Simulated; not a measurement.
Records of electronic-structure calculations.

Polarisability and absorbance of two-dimensional NiSe2 (model structure). The cell holds 3 atoms: 2 Se and 1 Ni. Cell: a = 3.519 Å, b = 6.095 Å, c = 17.600 Å, α = 90.0°, β = 90.0°, γ = 30.0°. All S replaced by Se in a single layer of NiS2. Vacuum lies along c. The calculation used DFT, PBE, plane-wave PAW, default files, scalar-relativistic, independent-particle optical response without local fields (and 2 further levels or steps), with response mesh 36×36×1, line width 0.1 eV, carrier damping 0.03 eV, cutoff 420 eV, Fermi-Dirac occupations, smearing width 0.05 eV, geometry relaxed in one of its runs. The gap on the path is 0 eV and the strongest absorbance peak is 8.55 eV. The peak absorbance is 15.5 %. It took 3 runs, 85 s in all on 4 threads of AMD EPYC 9R45, shared host (the runs of this entry). At this level (PBE, independent particles) the NiSe2 sheet is metallic or nearly so and absorbs 11.8 % of green light at normal incidence. In the base run the highest peak of the absorbance, the carriers’ rise at the lowest energies apart, is 15.5 % of normally incident light, at 8.55 eV (E ∥ x, up to 20 eV). Values taken over the cell's volume include its vacuum. The program's warnings: optics band completion and optics on partly filled bands. The Fermi-Dirac width of 0.05 eV acts as an electron temperature of 580 K in the carriers' term. The carriers' damping of 0.03 eV is typed, not computed; it shapes the response at the lowest energies. The run has no spin polarisation. A start with parallel moments lost them; other magnetic orders weren't tried.

[Hosts, paths, dates, database ids (printed as entryN), source tags and the programs' standing remarks are cut or masked in the printed files.]
